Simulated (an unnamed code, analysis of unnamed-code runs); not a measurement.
# MgS (Fm-3m): V_Mg, q = −1

How does the lattice of MgS (Fm-3m) respond to V_Mg at charge −1, and which states lie at the filling edge? The model is a cell of 54 host atoms with 1 Mg taken out.

Main program and level: unnamed code; plane-wave PAW DFT, PBEsol; relaxation and single points of a defect supercell at fixed charge in a uniform background.

## Step 1: Starting point

The cell holds 53 atoms: 26 Mg and 27 S. Cell: a = 10.992 Å, b = 10.992 Å, c = 10.992 Å, α = 60.0°, β = 60.0°, γ = 60.0°. It derives from MgS (space group Fm-3m). Nearest the centre at fractional (0.667, 0.667, 0.333): S28 at 2.59 Å, S32 at 2.59 Å, S44 at 2.59 Å, S46 at 2.59 Å, S34 at 2.59 Å, S50 at 2.59 Å, Mg49 at 3.66 Å, Mg47 at 3.66 Å. The cell carries charge −1.

As a file:

```xyz
53
Lattice="0.0000 7.7729 7.7729 7.7729 0.0000 7.7729 7.7729 7.7729 0.0000" Properties=species:S:1:pos:R:3 pbc="T T T"
Mg    0.0000    0.0000    0.0000
S     2.5910    2.5910    2.5910
Mg    2.5910    2.5910    0.0000
S     5.1819    5.1819    2.5910
Mg    5.1819    5.1819    0.0000
S     7.7729    7.7729    2.5910
Mg    2.5910    0.0000    2.5910
S     5.1819    2.5910    5.1819
Mg    5.1819    2.5910    2.5910
S     7.7729    5.1819    5.1819
Mg    7.7729    5.1819    2.5910
S    10.3638    7.7729    5.1819
Mg    5.1819    0.0000    5.1819
S     7.7729    2.5910    7.7729
Mg    7.7729    2.5910    5.1819
S    10.3638    5.1819    7.7729
Mg   10.3638    5.1819    5.1819
S    12.9548    7.7729    7.7729
Mg    0.0000    2.5910    2.5910
S     2.5910    5.1819    5.1819
Mg    2.5910    5.1819    2.5910
S     5.1819    7.7729    5.1819
Mg    5.1819    7.7729    2.5910
S     7.7729   10.3638    5.1819
Mg    2.5910    2.5910    5.1819
S     5.1819    5.1819    7.7729
Mg    5.1819    5.1819    5.1819
S     7.7729    7.7729    7.7729
Mg    7.7729    7.7729    5.1819
S    10.3638   10.3638    7.7729
Mg    5.1819    2.5910    7.7729
S     7.7729    5.1819   10.3638
Mg    7.7729    5.1819    7.7729
S    10.3638    7.7729   10.3638
Mg   10.3638    7.7729    7.7729
S    12.9548   10.3638   10.3638
Mg    0.0000    5.1819    5.1819
S     2.5910    7.7729    7.7729
Mg    2.5910    7.7729    5.1819
S     5.1819   10.3638    7.7729
Mg    5.1819   10.3638    5.1819
S     7.7729   12.9548    7.7729
Mg    2.5910    5.1819    7.7729
S     5.1819    7.7729   10.3638
Mg    5.1819    7.7729    7.7729
S     7.7729   10.3638   10.3638
Mg    7.7729   10.3638    7.7729
S    10.3638   12.9548   10.3638
Mg    5.1819    5.1819   10.3638
S     7.7729    7.7729   12.9548
S    10.3638   10.3638   12.9548
Mg   10.3638   10.3638   10.3638
S    12.9548   12.9548   12.9548
```

Screening for the image-charge correction: ε∞ = 5.53, ε0 = 14.81, from a response run on this crystal (DFPT, PBEsol) at that run's own cell.

The cell's shortest repeat is 11.0 Å.

The run is spin-polarised, with the moment locked to 1 μB.

## Step 2: Geometry, PBEsol

Random displacements of about 0.05 Å break the site symmetry at the start, so that the relaxation can reach a distorted minimum if there is one. Forces are taken at the zone centre alone. The cell holds 1 electron more than the neutral one, with a uniform background that keeps it neutral on the whole. The electron count is odd, so at least one spin is unpaired; this run locks the moment at 1 μB.

File qm1_M1.relax_smeared/input.yaml:

```yaml
crystal:
  lattice:
    - [0.0, 2.59095128, 2.59095128]
    - [2.59095128, 0.0, 2.59095128]
    - [2.59095128, 2.59095128, 0.0]
  atoms:
    - { symbol: Mg, position: [0.0, 0.0, 0.0] }
    - { symbol: S, position: [0.5, 0.5, 0.5] }
  supercell: [3, 3, 3]
  defects: [{ vacancy: 50 }]
total_charge: -1
basis:
  ecutwfc: 420
  xc_grid: 2
hamiltonian:
  xc: pbesol
kpoints:
  mp_grid: { grid: [1, 1, 1] }
magnetization:
  spin_polarized: true
  initial_magnetization: 1
  spin_locking: { lock_magnetization: hard }
scf:
  occupations: { method: fermi_dirac, width: 0.01 }
  max_iter: 100
output:
  forces: true
  charged_corrections: { epsilon: 5.53, static_epsilon: 14.81 }
relax:
  f_tol: 0.01
  max_steps: 80
  random_displacement: { amplitude: 0.05, seed: 6245 }
checkpoint:
  write: "../qm1_M1.relax_smeared.run"
  compress: false
  write_wavefunctions: true
  write_every: 100000
```

Started as:

```
$ dft run input.yaml --threads 4 --pin off --max-ram 7536MiB --backend cpu --events-out ev --progress --plain --runs-dir out
```

Numbers of over 12 decimals in the logs are rounded to 6 here.

The log of the run:

```text
[... repeated set-up lines and file paths are left out, and long positions are rounded to six places ...]
Engine: dft, aarch64-unknown-linux-gnu
Pseudopotentials: kind: paw
Pseudopotential: Mg, paw, valence charge 10, recommended cutoff 420 eV (normal), Mg.paw
Pseudopotential: S, paw, valence charge 6, recommended cutoff 420 eV (normal), S.paw
Functional definition: PBEsol
  exchange = pbesol_x
  correlation = pbesol_c
Crystal: 53 atoms, lattice volume = 939.229 Å³
Basis set: ecut = 420 eV, 18197 PW (Γ), exchange–correlation on 150×150×150 points (8 copies of the dense FFT grid, shifted against one another)
Bands: 265, of which v1, the nominal top of the filled ones, is band 212 counted from 1 (211 counted from 0)
Symmetry: 1 space group operations
k-points: 1
Non-local potential: Mg, projectors of the file, l = 0: 3, l = 1: 2, l = 2: 1
Non-local potential: S, projectors of the file, l = 0: 2, l = 1: 2, l = 2: 2
PAW form: soft (Blöchl's): semilocal exchange-correlation on the pseudo side does not see the compensation charge
PAW frozen core: Mg, regenerated for the run's functional, and the local potential with it (the file was generated under x = pbe(κ = 0.804, μ = 0.219515), c = pbe(β = 0.066725))
PAW frozen core: S, regenerated for the run's functional, and the local potential with it (the file was generated under x = pbe(κ = 0.804, μ = 0.219515), c = pbe(β = 0.066725))
PAW one-centre angular grid: Mg, 110 points (default); XC on 64 Gauss nodes
PAW one-centre angular grid: S, 110 points (default); XC on 64 Gauss nodes
Initial density: superposition of atomic densities (chi_scale 0.1, normalization cell, long waves kept (reshape's long-wave potential 0.16 eV rms))
Starting moments: Σ|m| = 1 μB on 53 of 53 sites
Initial wavefunctions: pseudopotential atomic-orbital guess
Functional: x = pbesol(κ = 0.804, μ = 0.123457), c = pbesol(β = 0.046)
iter 1 solved again at ethr=1.97e-3 eV; its pass at ethr=3.10e-3 eV (dr2=8.33e0 eV) is discarded
SCF iter   1: F=—  HF=-73667.794931 eV  |F-HF|=—  |Δ(HF+E_count)|=         —  Δρ=1.72e-2 (↑1.55e-2 ↓1.72e-2)  dr2=8.31e0  dr2_m=4.42e-2  M=1.000 μB ∫|m|=1.012 μB  β_m=0.30  ethr=1.97e-3  ⟨swp⟩=15.5  Hψ=5445  notcnv=0  defer=8
preconditioner: auto → Kerker (q_TF=auto, 2.389 Å⁻¹)  [metal: Δε(μ)=0.010 eV  Ē_g=9.997 eV  σ=0.010 eV  W_gap=0.23  n_scr=180 (ndim 8)  ℏωp=17.8 eV  f_vac=0.001  D(μ)=54.28/eV (n_scr^D=536)]
spin=Collinear: Kerker preconditioning applied to the charge; magnetization (m = ρ↑ − ρ↓) channel mixes plain (no charge-response kernel on spin).
SCF iter   2: F=—  HF=-73667.142362 eV  |F-HF|=—  |Δ(HF+E_count)|=   6.53e-1  Δρ=1.26e-2 (↑1.16e-2 ↓1.26e-2)  dr2=4.72e0  dr2_m=1.93e-2  M=1.000 μB ∫|m|=1.009 μB  β_m=0.65  ethr=1.96e-3  ⟨swp⟩=2.0  Hψ=610  notcnv=0  defer=21
SCF iter   3: F=—  HF=-73666.907378 eV  |F-HF|=—  |Δ(HF+E_count)|=   2.35e-1  Δρ=3.23e-3 (↑1.93e-3 ↓3.23e-3)  dr2=3.29e-1  dr2_m=1.45e-2  M=1.000 μB ∫|m|=1.034 μB  β_m=0.70  ethr=1.11e-3  ⟨swp⟩=3.5  Hψ=738  notcnv=0  defer=31
SCF iter   4: F=—  HF=-73666.922362 eV  |F-HF|=—  |Δ(HF+E_count)|=   1.50e-2  Δρ=1.92e-3 (↑8.11e-4 ↓1.92e-3)  dr2=1.13e-1  dr2_m=6.46e-3  M=1.000 μB ∫|m|=1.038 μB  β_m=0.70  ethr=7.77e-5  ⟨swp⟩=2.0  Hψ=708  notcnv=0  defer=92
SCF iter   5: F=—  HF=-73666.924806 eV  |F-HF|=—  |Δ(HF+E_count)|=   2.44e-3  Δρ=8.92e-4 (↑3.80e-4 ↓8.92e-4)  dr2=2.82e-2  dr2_m=1.36e-3  M=1.000 μB ∫|m|=1.039 μB  β_m=0.75  ethr=2.68e-5  ⟨swp⟩=2.0  Hψ=583  notcnv=0  defer=92
SCF iter   6: F=—  HF=-73666.925571 eV  |F-HF|=—  |Δ(HF+E_count)|=   7.64e-4  Δρ=3.77e-4 (↑2.23e-4 ↓3.77e-4)  dr2=8.30e-3  dr2_m=1.93e-4  M=1.000 μB ∫|m|=1.038 μB  β_m=0.82  ethr=6.66e-6  ⟨swp⟩=2.0  Hψ=583  notcnv=0  defer=92
SCF iter   7: F=—  HF=-73666.926065 eV  |F-HF|=—  |Δ(HF+E_count)|=   4.95e-4  Δρ=1.39e-4 (↑1.01e-4 ↓1.39e-4)  dr2=2.52e-3  dr2_m=2.07e-5  M=1.000 μB ∫|m|=1.039 μB  β_m=0.91  ethr=1.96e-6  ⟨swp⟩=2.0  Hψ=580  notcnv=0  defer=92
SCF iter   8: F=—  HF=-73666.926216 eV  |F-HF|=—  |Δ(HF+E_count)|=   1.51e-4  Δρ=1.65e-4 (↑4.83e-5 ↓1.65e-4)  dr2=1.27e-3  dr2_m=5.28e-5  M=1.000 μB ∫|m|=1.039 μB  β_m=0.85  ethr=5.95e-7  ⟨swp⟩=2.0  Hψ=612  notcnv=0  defer=92
SCF iter   9: F=—  HF=-73666.926063 eV  |F-HF|=—  |Δ(HF+E_count)|=   1.53e-4  Δρ=9.54e-5 (↑3.13e-5 ↓9.54e-5)  dr2=3.75e-4  dr2_m=1.85e-5  M=1.000 μB ∫|m|=1.039 μB  β_m=0.83  ethr=3.01e-7  ⟨swp⟩=2.0  Hψ=658  notcnv=0  defer=92
SCF iter  10: F=—  HF=-73666.926046 eV  |F-HF|=—  |Δ(HF+E_count)|=   1.71e-5  Δρ=2.36e-5 (↑1.67e-5 ↓2.36e-5)  dr2=8.55e-5  dr2_m=6.66e-7  M=1.000 μB ∫|m|=1.039 μB  β_m=0.92  ethr=8.85e-8  ⟨swp⟩=2.0  Hψ=618  notcnv=0  defer=92
SCF iter  11: F=—  HF=-73666.926033 eV  |F-HF|=—  |Δ(HF+E_count)|=   1.34e-5  Δρ=2.33e-5 (↑8.10e-6 ↓2.33e-5)  dr2=2.55e-5  dr2_m=1.05e-6  M=1.000 μB ∫|m|=1.039 μB  β_m=0.96  ethr=2.02e-8  ⟨swp⟩=2.0  Hψ=575  notcnv=0  defer=92
SCF iter  12: F=—  HF=-73666.926028 eV  |F-HF|=—  |Δ(HF+E_count)|=   4.70e-6  Δρ=1.66e-5 (↑5.02e-6 ↓1.66e-5)  dr2=8.54e-6  dr2_m=5.55e-7  M=1.000 μB ∫|m|=1.039 μB  β_m=0.92  ethr=6.03e-9  ⟨swp⟩=2.0  Hψ=611  notcnv=0  defer=92
SCF iter  13: F=—  HF=-73666.926027 eV  |F-HF|=—  |Δ(HF+E_count)|=   1.23e-6  Δρ=1.22e-5 (↑2.66e-6 ↓1.22e-5)  dr2=4.48e-6  dr2_m=3.09e-7  M=1.000 μB ∫|m|=1.039 μB  β_m=0.86  ethr=2.02e-9  ⟨swp⟩=2.0  Hψ=611  notcnv=0  defer=92
SCF iter  14: F=—  HF=-73666.926026 eV  |F-HF|=—  |Δ(HF+E_count)|=   1.64e-7  Δρ=8.99e-6 (↑1.88e-6 ↓8.99e-6)  dr2=2.18e-6  dr2_m=1.73e-7  M=1.000 μB ∫|m|=1.039 μB  β_m=0.81  ethr=5.91e-10  ⟨swp⟩=3.0  Hψ=1136  notcnv=0
SCF iter  15: F=—  HF=-73666.926026 eV  |F-HF|=—  |Δ(HF+E_count)|=   6.72e-8  Δρ=3.64e-6 (↑9.61e-7 ↓3.64e-6)  dr2=3.92e-7  dr2_m=2.76e-8  M=1.000 μB ∫|m|=1.039 μB  β_m=0.90  ethr=5.16e-10  ⟨swp⟩=3.0  Hψ=1090  notcnv=0
SCF iter  16: F=-73666.926026 eV  HF=-73666.926026 eV  |F-HF|=3.11e-8  |Δ(HF+E_count)|=   1.80e-8  Δρ=7.73e-7 (↑3.95e-7 ↓7.73e-7)  dr2=4.44e-8  dr2_m=9.91e-10  M=1.000 μB ∫|m|=1.039 μB  ethr=9.26e-11  ⟨swp⟩=2.5  Hψ=1035  notcnv=0
SCF 1 converged in 16 iterations: F = -73666.926026 eV  dr2 = 4.44e-8
  greatest PAW one-centre occupation: 1.000 electrons in one spin orbital (limit 2), on the Mg atom at site 0 (counted from 0), in its partial waves of l = 0
relax step   1: F+E_penalty+E_count = -73666.92602634 eV  Δ(F+E_penalty+E_count) = +0.000e0 eV  max|allowed force component| = 9.300e-1 eV/Å  Δτ_max = 0.0000 Å  (16 SCF iters, dr2 threshold 2.50e-6 eV, accepted)
[... the SCF cycles and remarks between the steps are left out from here to the last step ...]
relax step   2: F+E_penalty+E_count = -73667.60447849 eV  Δ(F+E_penalty+E_count) = -6.785e-1 eV  max|allowed force component| = 2.004e-1 eV/Å  Δτ_max = 0.1966 Å  (7 SCF iters, dr2 threshold 5.41e-5 eV, accepted)
relax step   3: F+E_penalty+E_count = -73667.69835709 eV  Δ(F+E_penalty+E_count) = -9.388e-2 eV  max|allowed force component| = 4.159e-2 eV/Å  Δτ_max = 0.0553 Å  (6 SCF iters, dr2 threshold 2.51e-6 eV, accepted)
relax step   4: F+E_penalty+E_count = -73667.69927074 eV  Δ(F+E_penalty+E_count) = -9.136e-4 eV  max|allowed force component| = 5.650e-3 eV/Å  Δτ_max = 0.0072 Å  (6 SCF iters, dr2 threshold 1.08e-7 eV, accepted)
iter 1 solved again at ethr=3.89e-12 eV; its pass at ethr=3.10e-3 eV (dr2=1.64e-8 eV) is discarded
SCF iter   1: F=—  HF=-73667.699271 eV  |F-HF|=—  |Δ(HF+E_count)|=         —  Δρ=7.25e-7 (↑3.91e-7 ↓7.25e-7)  dr2=1.66e-8  dr2_m=6.34e-10  M=1.000 μB ∫|m|=1.038 μB  β_m=0.30  ethr=3.89e-12  ⟨swp⟩=1.0  Hψ=1472  notcnv=0  defer=92
SCF iter   2: F=-73667.699271 eV  HF=-73667.699271 eV  |F-HF|=1.47e-9  |Δ(HF+E_count)|=  9.02e-10  Δρ=3.88e-7 (↑2.83e-7 ↓3.88e-7)  dr2=6.11e-9  dr2_m=1.23e-10  M=1.000 μB ∫|m|=1.038 μB  ethr=3.89e-12  ⟨swp⟩=2.0  Hψ=917  notcnv=0
SCF 5 converged in 2 iterations: F = -73667.699271 eV  dr2 = 6.11e-9
relax step   5: F+E_penalty+E_count = -73667.69927075 eV  Δ(F+E_penalty+E_count) = -5.501e-9 eV  max|allowed force component| = 5.643e-3 eV/Å  Δτ_max = 0.0000 Å  (2 SCF iters, accepted)
NSCF: frozen V_eff on 1 k-points
the band table was solved once a step of the walk had ended and its energy, with any forces and stress, was formed, with the checks that follow a solve (2074 applications of the Hamiltonian). They found nothing against the state; [...]
SCF converged after 2 iterations
Magnetization: 1.0000 μB (212.0000 up, 211.0000 down)
Absolute magnetization: 1.0373 μB (∫|ρ↑−ρ↓|, with the PAW one-centre terms)
Spin contamination: 0.0001 ħ² per cell (⟨S²⟩ above its minimum at these occupations)
Per-site moments (μB) at R_I (Å): [(0.00106306, 1.020350), (0.024576, 1.065229), (0.000493083, 1.065256), [... 50 left out ...]
Free energy (F): -73667.699271 eV
Harris-Foulkes:  -73667.699271 eV  (|F-HF|=1.47e-9)
Internal energy: -73667.680176 eV  (E = F + TS)
E sigma→0 (E₀):  -73667.689723 eV
Entropy (-TS):   -0.019095 eV (-0.360 meV/atom)
Fermi energy:    6.429939 (↑ 8.182719, ↓ 6.429939) eV
--- Per-component energies (eV) ---
  E_band       = -8624.066347
  E_kinetic    = 4958.515237
  E_local      = -44121.545882  (includes V_loc(G=0)·N_el)
  E_nonlocal   = 3256.692467
  E_hartree    = 15762.298748
  E_xc         = -3396.726219
  E_vxc        = -3399.646754  (∫ρ·V_xc dr)
  E_paw        = -23092.394591  (= ΣΔE_a)
  E_vpaw       = -842.678511  (= ΣTr[D̂ρ^β])
  E_aug_tail   = -0.000055  (compensation charges beyond the density's cutoff)
  E_ewald      = -27037.722931
  E_core_change = 3.203050  (= ΣΔE_core)
  E_smearing   = -0.019095  (= −TS)
  E_closure    = 0.000000  (closes the sum)
  E_deformation_potential = -13.403341  (in the stress; not in F)
  Σ components = -73667.699271   (vs F -73667.699271, Δ=0.00e0)
--- Forces (eV/Å), atoms counted from 1 ---
  atom   1  Mg     0.00032839     0.00170122    -0.00455768
  atom   2  S      0.00078090    -0.00025452    -0.00002093
  [... 10 atoms left out ...]
  atom  13  Mg    -0.00030492    -0.00039522    -0.00160144
  [... 1 atom left out ...]
  atom  15  Mg    -0.00024506    -0.00086278     0.00129456
  [... 12 atoms left out ...]
  atom  28  S      0.00036628     0.00091587     0.00033669
  [... 3 atoms left out ...]
  atom  32  S     -0.00041568     0.00003540     0.00046152
  [... 1 atom left out ...]
  atom  34  S     -0.00247828     0.00163081     0.00041591
  [... 2 atoms left out ...]
  atom  37  Mg    -0.00022538     0.00056148    -0.00392962
  [... 1 atom left out ...]
  atom  39  Mg     0.00016501    -0.00049603     0.00035802
  [... 4 atoms left out ...]
  atom  44  S      0.00172353    -0.00008401     0.00069403
  [... 1 atom left out ...]
  atom  46  S      0.00116041    -0.00271023    -0.00022909
  [... 3 atoms left out ...]
  atom  50  S      0.00029590     0.00012167    -0.00059174
  [... 3 atoms left out ...]
  max |Σ_I F_I| component: 4.43e-6 eV/Å
--- Charged-cell corrections in eV (Makov–Payne, q = -1.000 e, ε = 14.810) ---
  F (periodic)     = -73667.699271  (uncorrected; the corrections below are reported, never added to it)
  E_corr1          = +0.143378  (monopole, q²α_M/2εL)
  F Makov-Payne    = -73667.555893  (F + E_corr1; no measured alignment; for a localised charge, not one spread in a band: unchecked)
  no potential alignment in this run, which stands beside a crystal: run the host's input off dft write-host-input, and read the two finished runs by dft place-levels (neither reads a slab, a wire or a sheet, whose cell leaves a vacuum)
--- Band table (eV) ---
  k-point 0 ↑: bands = ["-68.2670", "-68.2669", "-68.2668", "-68.2667", [... 257 left out ...] "13.9142", "13.9144", "13.9145", "13.9990"]
  k-point 0 ↓: bands = ["-68.2669", "-68.2668", "-68.2667", "-68.2666", [... 257 left out ...] "13.9281", "13.9283", "13.9284", "14.0129"]
--- Relaxed structure (5 steps of the walk, 5 accepted, 0 SCFs on fresh bases) ---
  F+E_penalty+E_count = -73667.69927075 eV   max|allowed force component| = 5.643e-3 eV/Å
  atoms:
    - { symbol: Mg, position: [-0.000994, -0.000249, 0.000486] }
    - { symbol: S, position: [0.166175, 0.166846, 0.168629] }
    [... 10 atoms left out ...]
    - { symbol: Mg, position: [-0.006741, 0.666871, 0.006310] }
    [... 1 atom left out ...]
    - { symbol: Mg, position: [-0.006750, 0.666829, 0.333429] }
    [... 12 atoms left out ...]
    - { symbol: S, position: [0.492412, 0.493101, 0.507157] }
    [... 3 atoms left out ...]
    - { symbol: S, position: [0.492409, 0.840605, 0.159654] }
    [... 1 atom left out ...]
    - { symbol: S, position: [0.492352, 0.840655, 0.507210] }
    [... 2 atoms left out ...]
    - { symbol: Mg, position: [0.666194, -0.005993, 0.006251] }
    [... 1 atom left out ...]
    - { symbol: Mg, position: [0.666163, -0.006079, 0.333407] }
    [... 4 atoms left out ...]
    - { symbol: S, position: [0.839941, 0.493056, 0.159635] }
    [... 1 atom left out ...]
    - { symbol: S, position: [0.839980, 0.493040, 0.507213] }
    [... 3 atoms left out ...]
    - { symbol: S, position: [0.839924, 0.840600, 0.159652] }
    [... 3 atoms left out ...]
```

It took 48 s on 4 threads of Arm Neoverse V2, shared host; peak memory 1.7 GiB.

The steps of the relaxation:

| step | energy less that of the first step (eV) | largest force component (eV/Å) |
| --- | --- | --- |
| 1 | 0.0000 | 0.9300 |
| 2 | -0.6785 | 0.2004 |
| 3 | -0.7723 | 0.0416 |
| 4 | -0.7732 | 0.0056 |
| 5 | -0.7732 | 0.0056 |

The atoms that moved most (Å, from the sites as typed, ahead of the random displacement, the mean shift of all atoms taken out):

| atom | dx | dy | dz | length |
| --- | --- | --- | --- | --- |
| S46 | 0.000 | 0.111 | 0.000 | 0.111 |
| S34 | 0.111 | 0.000 | 0.000 | 0.111 |
| S44 | -0.111 | 0.000 | 0.000 | 0.111 |
| S50 | 0.000 | 0.000 | 0.110 | 0.110 |
| S28 | 0.000 | 0.000 | -0.110 | 0.110 |
| S32 | 0.000 | -0.110 | 0.000 | 0.110 |
| Mg9 | 0.049 | -0.048 | 0.000 | 0.069 |
| Mg39 | -0.049 | 0.000 | -0.049 | 0.069 |

The largest force component ends at 0.0056 eV/Å, within the tolerance of 0.01 eV/Å. The energy fell by 0.77 eV, counted from the randomly displaced start.

Neighbours of the ideal centre at the end:

| atom | distance (Å) |
| --- | --- |
| S50 | 2.699 |
| S46 | 2.699 |
| S44 | 2.700 |
| S28 | 2.704 |
| S34 | 2.704 |
| S32 | 2.704 |
| Mg15 | 3.591 |
| Mg9 | 3.591 |
| Mg13 | 3.592 |
| Mg52 | 3.595 |
| Mg39 | 3.595 |
| Mg47 | 3.595 |
| Mg45 | 3.596 |
| Mg37 | 3.597 |
| Mg49 | 3.597 |
| Mg35 | 3.599 |

[end of part 1 of 2]

[Logs are printed without paths, hosts, clocks, repeated set-up lines and the standing remarks that a program may print on its own settings, such as how far it seeks lower states.]

[Hosts, paths, dates, database ids (printed as entryN), source tags and the programs' standing remarks are cut or masked in the printed files.]

[A defect's name tells the site on which it was built; relaxed atoms can leave that site.]

[For some hosts the program warned that the k-mesh of the response run may be too coarse for force constants and the static dielectric constant; such warnings are not shown here.]
